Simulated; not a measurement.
# Collinear magnetic orders of LaFeAsO, part 2 of 2

Does LaFeAsO prefer parallel or opposed moments?

Plane-wave spin-polarised DFT; first run at PBEsol; each input names its own settings.

So far, largest site moment (μB): step 2 (order 1, typed as ferro ++) 0.335; step 3 (run 2 (antiferro +−)) 1.82.

In doubt: couplings from runs with rigid moments are approximate, which bears on exchange couplings and what follows from them.

### Step 4. Run 3 (antiferro q=(0,1/2,0) +−+−)

Level of this step: PBEsol; plane-wave spin-polarised DFT, collinear, default PAW files, self-consistent single point.

Wavevectors q are in fractions of the reciprocal vectors of the first cell as typed.

This order needs a doubled cell of 16 atoms.

Input file input.yaml:

```yaml
crystal:
  lattice:
    - [4.03533, 0.0, 0.0]
    - [0.0, 8.07066, 0.0]
    - [0.0, 0.0, 8.7409]
  atoms:
    - { symbol: La, position: [0.5, 0.0, 0.14154] }
    - { symbol: La, position: [0.5, 0.5, 0.14154] }
    - { symbol: La, position: [0.0, 0.25, 0.85846] }
    - { symbol: La, position: [0.0, 0.75, 0.85846] }
    - { symbol: Fe, position: [0.0, 0.0, 0.5], spin: 2.8 }
    - { symbol: Fe, position: [0.0, 0.5, 0.5], spin: -2.8 }
    - { symbol: Fe, position: [0.5, 0.25, 0.5], spin: 2.8 }
    - { symbol: Fe, position: [0.5, 0.75, 0.5], spin: -2.8 }
    - { symbol: As, position: [0.5, 0.0, 0.6512] }
    - { symbol: As, position: [0.5, 0.5, 0.6512] }
    - { symbol: As, position: [0.0, 0.25, 0.3488] }
    - { symbol: As, position: [0.0, 0.75, 0.3488] }
    - { symbol: O, position: [0.0, 0.0, 0.0] }
    - { symbol: O, position: [0.0, 0.5, 0.0] }
    - { symbol: O, position: [0.5, 0.25, 0.0] }
    - { symbol: O, position: [0.5, 0.75, 0.0] }
magnetization:
  spin_polarized: true
kpoints:
  mp_grid: { grid: [12, 6, 6] }
hamiltonian:
  xc: pbesol
scf:
  occupations: { method: fermi_dirac, width: 0.05 }
  lower_state_search: "off"
checkpoint:
  write: ground.run
  compress: false
  write_wavefunctions: false
  write_every: 100000
```

Started as:

```console
> dft run input.yaml --threads 8 --pin off --max-ram 15360MiB --backend cpu --events-out ev --progress --plain --runs-dir out
```

Numbers of over 12 decimals in the logs are rounded to 6 here.

What it wrote:

```text
[...]
Crystal: 16 atoms, lattice volume = 284.672 Å³
Basis set: ecut = 420 eV, 5539 PW (Γ)
Bands: 122, of which v1, the nominal top of the filled ones, is band 96 counted from 1 (95 counted from 0)
Symmetry: 4 space group operations
[...]
k-points: 140 of 432
[...]
Starting moments: Σ|m| = 11.2 μB on 4 of 16 sites
[...]
Free energy (F): -63954.834439 eV
[...]
Internal energy: -63954.750462 eV  (E = F + TS)
E sigma→0 (E₀):  -63954.792451 eV
Entropy (-TS):   -0.083977 eV (-5.249 meV/atom)
Fermi energy:    12.473899 eV
[...]
[key lines of the parts left out:]
SCF converged after 23 iterations
Magnetization: 0.0000 μB (96.0000 up, 96.0000 down)
```

Wall time 63 s (8 threads of AMD EPYC 7B13 (Zen 3), shared host); peak memory 5.5 GiB.

Site moment by atom:

```csv
atom,site moment (μB)
La1,0.00
La2,0.00
La3,0.00
La4,0.00
Fe5,1.71
Fe6,-1.71
Fe7,1.71
Fe8,-1.71
As9,-0.03
As10,0.03
As11,-0.03
As12,0.03
O13,0.00
O14,0.00
O15,0.00
O16,0.00
```

The run ends antiferromagnetic, with moments up to 1.71 μB, 11.8 meV an atom below the first run in free energy.

### Step 5. Run 4 (antiferro q=(1/2,1/2,0) +−+−)

The density is converged from the given moments; the state reached depends on that start.

The cell is doubled to 16 atoms to hold this order.

This run holds the same structure in another cell (a 4.035 → 8.071 Å, b 8.071 → 5.707 Å, γ 90.0 → 45.0°).

Input file input.yaml:

```yaml
crystal:
  lattice:
    - [8.07066, 0.0, 0.0]
    - [4.03533, 4.03533, 0.0]
    - [0.0, 0.0, 8.7409]
  atoms:
    - { symbol: La, position: [0.25, 0.0, 0.14154] }
    - { symbol: La, position: [0.75, 0.0, 0.14154] }
    - { symbol: La, position: [0.75, 0.5, 0.85846] }
    - { symbol: La, position: [0.25, 0.5, 0.85846] }
    - { symbol: Fe, position: [0.0, 0.0, 0.5], spin: 2.8 }
    - { symbol: Fe, position: [0.5, 0.0, 0.5], spin: -2.8 }
    - { symbol: Fe, position: [0.0, 0.5, 0.5], spin: 2.8 }
    - { symbol: Fe, position: [0.5, 0.5, 0.5], spin: -2.8 }
    - { symbol: As, position: [0.25, 0.0, 0.6512] }
    - { symbol: As, position: [0.75, 0.0, 0.6512] }
    - { symbol: As, position: [0.75, 0.5, 0.3488] }
    - { symbol: As, position: [0.25, 0.5, 0.3488] }
    - { symbol: O, position: [0.0, 0.0, 0.0] }
    - { symbol: O, position: [0.5, 0.0, 0.0] }
    - { symbol: O, position: [0.0, 0.5, 0.0] }
    - { symbol: O, position: [0.5, 0.5, 0.0] }
magnetization:
  spin_polarized: true
kpoints:
  mp_grid: { grid: [6, 12, 6] }
hamiltonian:
  xc: pbesol
scf:
  occupations: { method: fermi_dirac, width: 0.05 }
  lower_state_search: "off"
checkpoint:
  write: ground.run
  compress: false
  write_wavefunctions: false
  write_every: 100000
```

What it wrote:

```text
[...]
Crystal: 16 atoms, lattice volume = 284.672 Å³
Basis set: ecut = 420 eV, 5577 PW (Γ)
Bands: 122, of which v1, the nominal top of the filled ones, is band 96 counted from 1 (95 counted from 0)
Symmetry: 8 space group operations
[...]
k-points: 100 of 432
[...]
Starting moments: Σ|m| = 11.2 μB on 4 of 16 sites
[...]
Free energy (F): -63955.213526 eV
[...]
Internal energy: -63955.190355 eV  (E = F + TS)
E sigma→0 (E₀):  -63955.201941 eV
Entropy (-TS):   -0.023171 eV (-1.448 meV/atom)
Fermi energy:    12.430636 eV
[...]
[key lines of the parts left out:]
SCF converged after 20 iterations
Magnetization: 0.0000 μB (96.0000 up, 96.0000 down)
```

The job ended after 38 s (8 threads; peak memory 4.4 GiB).

The run ends antiferromagnetic, with moments up to 2.02 μB, 35.5 meV an atom below the first run in free energy.

### Step 6. Energies of the orders

Lowest of the starts tried; no proof of the ground state. Ranking, by row:

| typed order | final state | order kept | energy over the lowest (meV an atom) | energy (meV a magnetic atom) | largest moment (μB) | net moment (μB a cell) | atoms |
| --- | --- | --- | --- | --- | --- | --- | --- |
| antiferro q=(1/2,1/2,0) +-+- | antiferromagnetic | yes | 0 | 0 | 2.022 | 0 | 16 |
| antiferro +- | antiferromagnetic | yes | 17.35 | 69.42 | 1.824 | 0 | 8 |
| antiferro q=(0,1/2,0) +-+- | antiferromagnetic | yes | 23.69 | 94.77 | 1.715 | 0 | 16 |
| ferro ++ | ferromagnetic | yes | 35.46 | 141.8 | 0.335 | 0.573 | 8 |

### Step 7. Do the couplings give these energies?

Couplings from a run on the lowest state (rigid moments), for some of the shells:

```csv
pair,distance (Å),mean J (meV),range within the shell (meV)
Fe–Fe,2.85,-14.9,28
Fe–Fe,4.04,-13.5,0
Fe–Fe,5.71,-0.0329,0.015
Fe–Fe,6.38,0.509,1.9
Fe–Fe,8.07,-0.109,0
Fe–Fe,8.56,0.276,0.066
Fe–Fe,8.74,-0.00367,0
Fe–Fe,9.02,0.357,0.078
```

With E = −Σ J e·e over ordered pairs, summed pair by pair out to 11.76 Å, the orders cost (meV a magnetic atom):

```csv
typed order,self-consistent,from the couplings
"antiferro q=(1/2,1/2,0) +-+-",0.0,0.0
antiferro +-,69.4,114.4
"antiferro q=(0,1/2,0) +-+-",94.8,116.3
ferro ++,141.8,221.4
```

### Step 8. Summary of results

| Property | Result |
| --- | --- |
| lowest state found | antiferromagnetic (typed antiferro q=(1/2,1/2,0) +−+−) |
| largest site moment in that state | 2.02 μB |
| net moment a cell in that state | 0 μB |
| next state | antiferromagnetic, 69.4 meV a magnetic atom higher |

What this shows: Of the runs that finished, the antiferromagnetic state from the start «antiferro q=(1/2,1/2,0) +−+−» lies lowest, with moments up to 2.02 μB, 69 meV a magnetic atom below the next, another antiferromagnetic state. A coupling run on the lowest state with moments reads a negative rotation (-0.073 meV a cell at q = (0.00, 0.00, -0.50) of its cell, a point of a coarse mesh), so another order, collinear or not, may lie lower; for orders in the ranking the self-consistent energies outweigh this reading. The couplings rank the orders as the self-consistent runs do; the largest miss is 79.6 meV, on an order at 142 meV.

To bear in mind: Only free energies at a smearing of 0.05 eV are compared; with states at the Fermi level the differences shift at zero width. Only the starts of this study were tried, which is no proof of the ground state: further patterns and wavevectors are not in the ranking. The cell is a database entry; whether it is the phase that this substance takes at low temperature was not checked, so the results belong to this structure alone. The program's own search for lower states was off in the run that this rests on. This state has no gap, for one spin at least. Whether the real crystal is a metal was not checked: correlation or a distortion that this level or cell lacks can open a gap in such compounds.

[Logs and program files are shortened in this print: banners, set-up blocks, solver, clock and traceback lines can be left out without a mark of their own.]

[Logs are printed without paths, hosts, clocks, repeated set-up lines and the standing remarks that a program may print on its own settings, such as how far it seeks lower states.]

[Hosts, paths, dates, database ids (printed as entryN), source tags and the programs' standing remarks are cut or masked in the printed files.]

[Where a cell is said to come from a database of computed structures, the database is the Materials Project.]
